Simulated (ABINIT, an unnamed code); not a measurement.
# Sr2GaSbO6 (Fm-3m): G0W0 on several meshes in ABINIT

Wanted: mesh dependence and cost of G0W0 for Sr2GaSbO6 (Fm-3m).

Program: ABINIT 10.8.3. Level of theory: LDA and many-body steps on it, plane waves. Results are calculated unless marked as measured.

### Step 1. The starting structure

Symmetry: Fm-3m, No. 225, cubic system. The conventional cell has a = 7.977 Å, b = 7.977 Å, c = 7.977 Å, α = 90.00°, β = 90.00°, γ = 90.00°. Sr has 12 O at 2.82 Å nearest. Ga has 6 O at 2.00 Å nearest. Sb has 6 O at 1.99 Å nearest. Nearest to O lie 1 Sb at 1.99 Å and 1 Ga at 2.00 Å and 4 Sr at 2.82 Å. Farther neighbours and most contacts between anions are not listed.

As a file:

```cif
data_structure
_symmetry_space_group_name_H-M 'P 1'
_symmetry_Int_Tables_number 1
_cell_length_a 5.6409
_cell_length_b 5.6409
_cell_length_c 5.6409
_cell_angle_alpha 60.000
_cell_angle_beta 60.000
_cell_angle_gamma 60.000
_cell_volume 126.92
loop_
_atom_site_label
_atom_site_type_symbol
_atom_site_fract_x
_atom_site_fract_y
_atom_site_fract_z
_atom_site_occupancy
Sr1 Sr 0.25000 0.25000 0.25000 1
Sr2 Sr 0.75000 0.75000 0.75000 1
Ga3 Ga 0.00000 0.00000 0.00000 1
Sb4 Sb 0.50000 0.50000 0.50000 1
O5 O 0.74989 0.25011 0.74989 1
O6 O 0.25011 0.25011 0.74989 1
O7 O 0.74989 0.74989 0.25011 1
O8 O 0.74989 0.25011 0.25011 1
O9 O 0.25011 0.74989 0.25011 1
O10 O 0.25011 0.74989 0.74989 1
```

The cell and positions are those that the Materials Project relaxed with its own functionals (PBE, PBE+U or r2SCAN), kept fixed. Spin-orbit coupling is left out unless a step names it.

### Step 2. Empty states on the mesh, 2×2×2 mesh, 280 bands

This step: ABINIT 10.8.3; DFT, LDA, plane waves, norm-conserving pseudopotentials.

The sums over transitions need many empty states on a uniform mesh; this step solves for them.

Contents of run.abi:

```
acell 3*1.0 Angstrom
rprim 
  -0.000000000000 3.988719000000 3.988719000000
  3.988719000000 0.000000000000 3.988719000000
  3.988719000000 3.988719000000 0.000000000000
ntypat 4
znucl 38 31 51 8
natom 10
typat 1 1 2 3 4 4 4 4 4 4
xred 
  0.250000000000 0.250000000000 0.250000000000
  0.750000000000 0.750000000000 0.750000000000
  0.000000000000 0.000000000000 0.000000000000
  0.500000000000 0.500000000000 0.500000000000
  0.749888000000 0.250112000000 0.749888000000
  0.250112000000 0.250112000000 0.749888000000
  0.749888000000 0.749888000000 0.250112000000
  0.749888000000 0.250112000000 0.250112000000
  0.250112000000 0.749888000000 0.250112000000
  0.250112000000 0.749888000000 0.749888000000
pp_dirpath "pseudos"
pseudos "Sr.upf, Ga.upf, Sb.upf, O.upf"
ecut 45
ngkpt 2 2 2
nshiftk 1
shiftk 0 0 0
kptopt 1
chksymbreak 0
iscf -2
irdden 1
istwfk *1
nband 280
nbdbuf 24
tolwfr 1e-09
nstep 60
prtvol 0
indata_prefix "in"
outdata_prefix "out"
tmpdata_prefix "tmp"
```

Launch:

```console
OMP_NUM_THREADS=1 mpirun -n 4 abinit run.abi > log
```

Numbers of over 12 decimals in the logs are rounded to 6 here.

The program printed:

```text
.Version 10.8.3 of ABINIT. v10.8.2 released Aug 2026.

 Symmetries : space group Fm -3 m (#225); Bravais cF (face-center cubic)
[... echo of the input left out ...]
== DATASET  1 ==================================================================
-   mpi_nproc: 4, omp_nthreads: 1 (-1 if OMP is not activated)
-    --> not optimal distribution: autoparal keyword recommended in input file <--

--- !DatasetInfo
iteration_state: {dtset: 1, }
dimensions: {natom: 10, nkpt: 3, mband: 280, nsppol: 1, nspinor: 1, nspden: 1, mpw: 12390, }
cutoff_energies: {ecut:  45.0, pawecutdg:  -1.0, }
[...]
2.90731    2.90731    2.91959    2.94550    2.94550    2.94550    2.99902    2.99905
   2.99978    3.00590    3.00599    3.00719    3.01218    3.01224    3.01243    3.01984
 prteigrs : prtvol=0 or 1, do not print more k-points.

== END DATASET(S) ==============================================================
================================================================================

 -outvars: echo values of variables after computation  --------
            nband         280
             nkpt           3
          spgroup         225
 [... the other variables as echoed above ...]

 Calculation completed.
```

Elapsed: 8.2 min, on 4 MPI ranks of Arm Neoverse N1, shared host; peak memory 0.6 GiB.

This step gave:

```yaml
gap: 0.5595 eV
k_of_the_valence_top: 0, 0, 0
k_of_the_conduction_bottom: 0, 0, 0
least_direct_gap: 0.5595 eV
k_points_computed: 3
lowest_point_of_the_top_converged_band_above_the_valence_top: 71.4421 eV
```

On this mesh the gap is 0.559 eV.

The density comes from a self-consistent run that is not shown.

### Step 3. Screening, 2×2×2 mesh, 134 bands, screening to 114.3 eV

The RPA dielectric matrix is built and inverted for each q.

This step: RPA screening on LDA, plane waves, norm-conserving pseudopotentials.

run.abi: that of step 2 with these lines changed.

```diff
@@ -28,10 +28,11 @@
 chksymbreak 0
-iscf -2
-irdden 1
 istwfk *1
-nband 280
-nbdbuf 24
-tolwfr 1e-09
-nstep 60
-prtvol 0
+occopt 1
+irdwfk 1
+optdriver 3
+nband 134
+ecuteps 4.2
+inclvkb 2
+awtr 1
+symchi 1
 indata_prefix "in"
```

The program printed:

```text
.Version 10.8.3 of ABINIT. v10.8.2 released Aug 2026.

 Symmetries : space group Fm -3 m (#225); Bravais cF (face-center cubic)
[... echo of the input left out ...]
== DATASET  1 ==================================================================
-   mpi_nproc: 4, omp_nthreads: 1 (-1 if OMP is not activated)

--- !DatasetInfo
iteration_state: {dtset: 1, }
dimensions: {natom: 10, nkpt: 3, mband: 134, nsppol: 1, nspinor: 1, nspden: 1, mpw: 12390, }
cutoff_energies: {ecut:  45.0, pawecutdg:  -1.0, }
electrons: {nelect:   1.00000000E+02, charge:   0.00000000E+00, occopt:   1.00000000E+00, tsmear:   1.00000000E-02, }

 SCREENING: Calculation of the susceptibility and dielectric matrices

 Based on a program developped by R.W. Godby, V. Olevano, G. Onida, and L. Reining.
 Incorporated in ABINIT by V. Olevano, G.-M. Rignanese, and M. Torrent.
.Using double precision arithmetic ; gwpc =  8

[... cell and pseudopotentials left out ...]
--------------------------------------------------------------------------------

 ==== K-mesh for the wavefunctions ====
 Number of points in the irreducible wedge :     3
[... list of points left out ...]
 Together with 48 symmetry operations and time-reversal symmetry
 yields     8 points in the full Brillouin Zone.

 ==== Q-mesh for the screening function ====
 Number of points in the irreducible wedge :     3
[... list of points left out ...]
 Together with 48 symmetry operations and time-reversal symmetry
 yields     8 points in the full Brillouin Zone.

 setmesh: FFT mesh size selected  =    45x   45x   45
          total number of points  =        91125

 vcoul_init : cutoff-mode = AUXILIARY_FUNCTION
 q-points for optical limit:   1
     1)      0.000010    0.000020    0.000030

- screening: taking advantage of time-reversal symmetry
- Maximum band index for partially occupied states nbvw = 50
- Remaining bands to be divided among processors   nbcw = 84
- Number of bands treated by each node ~21

 Number of electrons calculated from density =  100.0000; Expected =  100.0000
 average of density, n =  0.116754
 r_s =    1.2692
 omega_plasma =   32.9604 [eV]

 calculating chi0 at frequencies [eV] :
  1    0.000000E+00    0.000000E+00
  2    0.000000E+00    3.296037E+01

--------------------------------------------------------------------------------
  q-point number  1        q = ( 0.000000, 0.000000, 0.000000) [r.l.u.]
--------------------------------------------------------------------------------
[... chi0 elements left out ...]
 For q-point:  0.000010 0.000020 0.000030
  dielectric constant =   9.4045
  dielectric constant without local fields =  10.0331

  Average fulfillment of the sum rule on Im[epsilon] for q-point    1 :     35.64  [%]
[... wings left out ...]
  q-point number  2        q = ( 0.500000, 0.000000, 0.000000) [r.l.u.]
--------------------------------------------------------------------------------
[... chi0 elements left out ...]
  Average fulfillment of the sum rule on Im[epsilon] for q-point    2 :     41.30  [%]

 [... 1 further q-points ...]
```

Run time: 3.1 min. Hardware: 4 MPI ranks; peak memory 2.4 GiB.

Numbers from this step:

```
ε∞ with local fields, on this mesh, along the program's q direction : 9.405
the same without local fields                                       : 10.03
plasma frequency                                                    : 32.96 eV
plane waves in the screening matrix                                 : 339
```

Local fields lower ε∞ by 6 %. On a Γ-centred mesh this coarse the value itself is usually too large, while a short band sum pulls it down.

### Step 4. 2×2×2

The self-energy is evaluated for the states that the input lists, and the levels follow from it, in one-shot runs by the linearised quasiparticle equation.

This step: G0W0 on LDA, plane waves, norm-conserving pseudopotentials.

run.abi: that of step 3 with these lines changed.

```diff
@@ -31,8 +31,15 @@
 irdwfk 1
-optdriver 3
+optdriver 4
 nband 134
+gwcalctyp 0
+ecutsigx 45
+symsigma 1
+nkptgw 1
+kptgw 
+  0.0000000000 0.0000000000 0.0000000000
+bdgw 
+  48 53
 ecuteps 4.2
-inclvkb 2
-awtr 1
-symchi 1
+irdscr 1
+ppmodel 1
 indata_prefix "in"
```

The program printed:

```text
.Version 10.8.3 of ABINIT. v10.8.2 released Aug 2026.

 Symmetries : space group Fm -3 m (#225); Bravais cF (face-center cubic)
[... echo of the input left out ...]
== DATASET  1 ==================================================================
-   mpi_nproc: 4, omp_nthreads: 1 (-1 if OMP is not activated)

--- !DatasetInfo
iteration_state: {dtset: 1, }
dimensions: {natom: 10, nkpt: 3, mband: 134, nsppol: 1, nspinor: 1, nspden: 1, mpw: 12390, }
cutoff_energies: {ecut:  45.0, pawecutdg:  -1.0, }
electrons: {nelect:   1.00000000E+02, charge:   0.00000000E+00, occopt:   1.00000000E+00, tsmear:   1.00000000E-02, }

 SIGMA: Calculation of the GW corrections

 Based on a program developped by R.W. Godby, V. Olevano, G. Onida, and L. Reining.
 Incorporated in ABINIT by V. Olevano, G.-M. Rignanese, and M. Torrent.
.Using double precision arithmetic ; gwpc =  8

[... cell and pseudopotentials left out ...]
--------------------------------------------------------------------------------

 ==== K-mesh for the wavefunctions ====
 Number of points in the irreducible wedge :     3
[... list of points left out ...]
 Together with 48 symmetry operations and time-reversal symmetry
 yields     8 points in the full Brillouin Zone.

 ==== Q-mesh for screening function ====
 Number of points in the irreducible wedge :     3
[... list of points left out ...]
 Together with 48 symmetry operations and time-reversal symmetry
 yields     8 points in the full Brillouin Zone.

 vcoul_init : cutoff-mode = AUXILIARY_FUNCTION
 q-points for optical limit:   1
     1)      0.000010    0.000020    0.000030
 setmesh: FFT mesh size selected  =    72x   72x   72
          total number of points  =       373248

 Number of electrons calculated from density =  100.0000; Expected =  100.0000
 average of density, n =  0.116754
 r_s =    1.2692
 omega_plasma =   32.9604 [eV]

 === KS Band Gaps ===
  >>>> For spin  1
   Minimum direct gap =   0.5593 [eV], located at k-point      :   0.0000  0.0000  0.0000
   Fundamental gap    =   0.5593 [eV], Top of valence bands at :   0.0000  0.0000  0.0000
                                       Bottom of conduction at :   0.0000  0.0000  0.0000
 SIGMA fundamental parameters:
 PLASMON POLE MODEL  1
 number of plane-waves for SigmaX                12339
 number of plane-waves for SigmaC and W            339
 number of plane-waves for wavefunctions         12339
 number of bands                                   134
 number of independent spin polarizations            1
 number of spinorial components                      1
 number of k-points in IBZ                           3
 number of q-points in IBZ                           3
 number of symmetry operations                      48
 number of k-points in BZ                            8
 number of q-points in BZ                            8
 number of frequencies for dSigma/dE                 9
 frequency step for dSigma/dE [eV]                0.25
 number of omega for Sigma on real axis              0
 max omega for Sigma on real axis  [eV]           0.00
 zcut for avoiding poles [eV]                     0.10

 EPSILON^-1 parameters (SCR file):
 dimension of the eps^-1 matrix on file            339
 dimension of the eps^-1 matrix used               339
 number of plane-waves for wavefunctions         12339
 number of bands                                   134
 number of q-points in IBZ                           3
 number of frequencies                               2
 number of real frequencies                          1
 number of imag frequencies                          1

 matrix elements of self-energy operator (all in [eV])

 Perturbative Calculation

--- !SelfEnergy_ee
iteration_state: {dtset: 1, }
kpoint     : [   0.000,    0.000,    0.000, ]
spin       : 1
KS_gap     :    0.559
QP_gap     :    2.428
Delta_QP_KS:    1.869
data: !SigmaeeData |
     Band     E0 <VxcDFT>   SigX SigC(E0)      Z dSigC/dE  Sig(E)    E-E0       E
       48   6.461 -19.941 -25.149   5.328   0.783  -0.277 -19.847   0.094   6.554
       49   6.461 -19.941 -25.149   5.328   0.783  -0.277 -19.847   0.094   6.554
       50   6.461 -19.941 -25.149   5.328   0.783  -0.277 -19.847   0.094   6.554
       51   7.020 -17.718 -12.803  -2.557   0.832  -0.201 -15.755   1.963   8.982
       52  11.720 -10.800  -5.228  -3.570   0.859  -0.164  -9.081   1.719  13.440
       53  11.720 -10.800  -5.228  -3.570   0.859  -0.164  -9.081   1.719  13.440

== END DATASET(S) ==============================================================
================================================================================

 -outvars: echo values of variables after computation  --------
           etotal      0.0000000000E+00
            nband         134
             nkpt           3
          spgroup         225
 [... the other variables as echoed above ...]

 Calculation completed.
```

Wall time 25 s (4 MPI ranks); peak memory 2.2 GiB.

This step gave:

```
G0W0 gap on the points computed              : 2.428 eV
starting gap on the mesh                     : 0.5595 eV
k of the valence top                         : 0, 0, 0
k of the conduction bottom                   : 0, 0, 0
Z at the valence top                         : 0.783
Z at the conduction bottom                   : 0.832
least direct G0W0 gap on the computed points : 2.428 eV
```

The gap on the mesh goes from 0.56 eV to 2.43 eV, a correction of +1.87 eV.

### Step 5. Empty states on the mesh, 4×4×4 mesh, 146 bands

This step: DFT, LDA, plane waves, norm-conserving pseudopotentials.

run.abi: that of step 4 with these lines changed.

```diff
@@ -23,3 +23,3 @@
 ecut 45
-ngkpt 2 2 2
+ngkpt 4 4 4
 nshiftk 1
@@ -28,18 +28,10 @@
 chksymbreak 0
+iscf -2
+irdden 1
 istwfk *1
-occopt 1
-irdwfk 1
-optdriver 4
-nband 134
-gwcalctyp 0
-ecutsigx 45
-symsigma 1
-nkptgw 1
-kptgw 
-  0.0000000000 0.0000000000 0.0000000000
-bdgw 
-  48 53
-ecuteps 4.2
-irdscr 1
-ppmodel 1
+nband 146
+nbdbuf 12
+tolwfr 1e-09
+nstep 60
+prtvol 0
 indata_prefix "in"
```

The program printed:

```text
.Version 10.8.3 of ABINIT. v10.8.2 released Aug 2026.

 Symmetries : space group Fm -3 m (#225); Bravais cF (face-center cubic)
[... echo of the input left out ...]
== DATASET  1 ==================================================================
-   mpi_nproc: 4, omp_nthreads: 1 (-1 if OMP is not activated)

--- !DatasetInfo
iteration_state: {dtset: 1, }
dimensions: {natom: 10, nkpt: 8, mband: 146, nsppol: 1, nspinor: 1, nspden: 1, mpw: 12392, }
cutoff_energies: {ecut:  45.0, pawecutdg:  -1.0, }
[...]
1.58309    1.58309    1.62631    1.64736    1.65953    1.65953    1.65953    1.71317
   1.71317    1.71317    1.72913    1.76704    1.76712    1.79287    1.79314    1.79472
   1.80084    1.80406
 prteigrs : prtvol=0 or 1, do not print more k-points.

== END DATASET(S) ==============================================================
================================================================================

 -outvars: echo values of variables after computation  --------
            nband         146
             nkpt           8
          spgroup         225
 [... the other variables as echoed above ...]

 Calculation completed.
```

Elapsed: 7.7 min, on 4 MPI ranks; peak memory 0.71 GiB; 31 min of CPU time.

Numbers from this step:

```
gap                                                           : 0.5595 eV
k of the valence top                                          : 0, 0, 0
k of the conduction bottom                                    : 0, 0, 0
least direct gap                                              : 0.5595 eV
k points computed                                             : 8
lowest point of the top converged band, above the valence top : 35.97 eV
```

On this mesh the gap is 0.559 eV.

### Step 6. Screening, 4×4×4 mesh, 134 bands, screening to 114.3 eV

This step: RPA screening on LDA, plane waves, norm-conserving pseudopotentials.

run.abi: that of step 5 with these lines changed.

```diff
@@ -28,10 +28,11 @@
 chksymbreak 0
-iscf -2
-irdden 1
 istwfk *1
-nband 146
-nbdbuf 12
-tolwfr 1e-09
-nstep 60
-prtvol 0
+occopt 1
+irdwfk 1
+optdriver 3
+nband 134
+ecuteps 4.2
+inclvkb 2
+awtr 1
+symchi 1
 indata_prefix "in"
```

The program printed:

```text
.Version 10.8.3 of ABINIT. v10.8.2 released Aug 2026.

 Symmetries : space group Fm -3 m (#225); Bravais cF (face-center cubic)
[... echo of the input left out ...]
== DATASET  1 ==================================================================
-   mpi_nproc: 4, omp_nthreads: 1 (-1 if OMP is not activated)

--- !DatasetInfo
iteration_state: {dtset: 1, }
dimensions: {natom: 10, nkpt: 8, mband: 134, nsppol: 1, nspinor: 1, nspden: 1, mpw: 12392, }
cutoff_energies: {ecut:  45.0, pawecutdg:  -1.0, }
electrons: {nelect:   1.00000000E+02, charge:   0.00000000E+00, occopt:   1.00000000E+00, tsmear:   1.00000000E-02, }

 SCREENING: Calculation of the susceptibility and dielectric matrices

 Based on a program developped by R.W. Godby, V. Olevano, G. Onida, and L. Reining.
 Incorporated in ABINIT by V. Olevano, G.-M. Rignanese, and M. Torrent.
.Using double precision arithmetic ; gwpc =  8

[... cell and pseudopotentials left out ...]
--------------------------------------------------------------------------------

 ==== K-mesh for the wavefunctions ====
 Number of points in the irreducible wedge :     8
[... list of points left out ...]
 Together with 48 symmetry operations and time-reversal symmetry
 yields    64 points in the full Brillouin Zone.

 ==== Q-mesh for the screening function ====
 Number of points in the irreducible wedge :     8
[... list of points left out ...]
 Together with 48 symmetry operations and time-reversal symmetry
 yields    64 points in the full Brillouin Zone.

 setmesh: FFT mesh size selected  =    45x   45x   45
          total number of points  =        91125

 vcoul_init : cutoff-mode = AUXILIARY_FUNCTION
 q-points for optical limit:   1
     1)      0.000010    0.000020    0.000030

- screening: taking advantage of time-reversal symmetry
- Maximum band index for partially occupied states nbvw = 50
- Remaining bands to be divided among processors   nbcw = 84
- Number of bands treated by each node ~21

 Number of electrons calculated from density =  100.0000; Expected =  100.0000
 average of density, n =  0.116754
 r_s =    1.2692
 omega_plasma =   32.9604 [eV]

 calculating chi0 at frequencies [eV] :
  1    0.000000E+00    0.000000E+00
  2    0.000000E+00    3.296037E+01

--------------------------------------------------------------------------------
  q-point number  1        q = ( 0.000000, 0.000000, 0.000000) [r.l.u.]
--------------------------------------------------------------------------------
[... chi0 elements left out ...]
 For q-point:  0.000010 0.000020 0.000030
  dielectric constant =   4.8946
  dielectric constant without local fields =   5.2153

  Average fulfillment of the sum rule on Im[epsilon] for q-point    1 :     35.66  [%]
[... wings left out ...]
  q-point number  2        q = ( 0.250000, 0.000000, 0.000000) [r.l.u.]
--------------------------------------------------------------------------------
[... chi0 elements left out ...]
  Average fulfillment of the sum rule on Im[epsilon] for q-point    2 :     45.74  [%]

 [... 6 further q-points ...]
```

Elapsed: 20 min, on 4 MPI ranks; peak memory 4.7 GiB; 81 min of CPU time.

This step gave:

* ε∞ with local fields, on this mesh, along the program's q direction: 4.895
* the same without local fields: 5.215
* plasma frequency: 32.96 eV
* plane waves in the screening matrix: 339

(Continued in part 2 of 2.)

[Paths, hosts, dates, memory and timing lines, banners, echoed tables and standing remarks are left out of the program output.]

[Logs are printed without paths, hosts, clocks, repeated set-up lines and the standing remarks that a program may print on its own settings, such as how far it seeks lower states.]

[Runs of the session that timed out or met a known fault of the program may be left out.]

[Hosts, paths, dates, database ids (printed as entryN), source tags and the programs' standing remarks are cut or masked in the printed files.]

[G0W0 gaps are taken among the corrected bands and points alone; a level outside them can change the order at an edge.]

[Where the unnamed code stands beside ABINIT at settings called matched, ABINIT's density can come from a denser mesh and the files from another edition; pairs whose starting gaps differed by over 0.03 eV were left out, so agreement reads better than it is.]
